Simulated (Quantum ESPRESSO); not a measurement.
Entries from a set of simulations; values are calculated unless marked as measured.

### BaS2 (C2/c): cell and dielectric tensors by ph.x

Symmetry: C2/c, No. 15, monoclinic system. The conventional cell has a = 9.104 Å, b = 4.713 Å, c = 8.989 Å, α = 90.00°, β = 117.76°, γ = 90.00°. Nearest to Ba lie 8 S at 3.11 to 3.22 Å. Nearest to S lie 1 S at 2.12 Å and 4 Ba at 3.11 to 3.22 Å. Farther neighbours and most contacts between anions are not listed.

- method: Quantum ESPRESSO plane-wave DFT, PBEsol, GBRV 1.5 PBEsol potentials; DFPT dielectric tensors, Born charges and zone-centre modes of the host (and 1 further level or step)
- program: Quantum ESPRESSO 7.5
- settings of one run: pp set GBRV 1.5 PBEsol, k points 6x6x4 Gamma-centred, cutoff 544.228 eV, 26 bands, potential files S: s_pbesol_v1.4.uspp.F.UPF, Ba: ba_pbesol_v1.uspp.F.UPF, valence S: 6.0, Ba: 10.0 e, potential kinds S: us, Ba: us, cell from relaxed with Quantum ESPRESSO at this level in an earlier run
- cost: 2 runs, 53 min in all on 4 MPI ranks of Arm Neoverse V2, shared host (the runs of this entry)
- electronic dielectric constant, mean: 5.67
- static dielectric constant, mean: 10.53
- lowest optical mode: 68 cm⁻¹
- highest optical mode without the long-range field: 452 cm⁻¹

The electrons alone screen by 5.67 on average and the ions raise this to 10.53, so the ions give 46 % of the static constant. The static tensor is anisotropic, from 9.01 to 11.55.

[Hosts, paths, dates, database ids (printed as entryN), source tags and the programs' standing remarks are cut or masked in the printed files.]
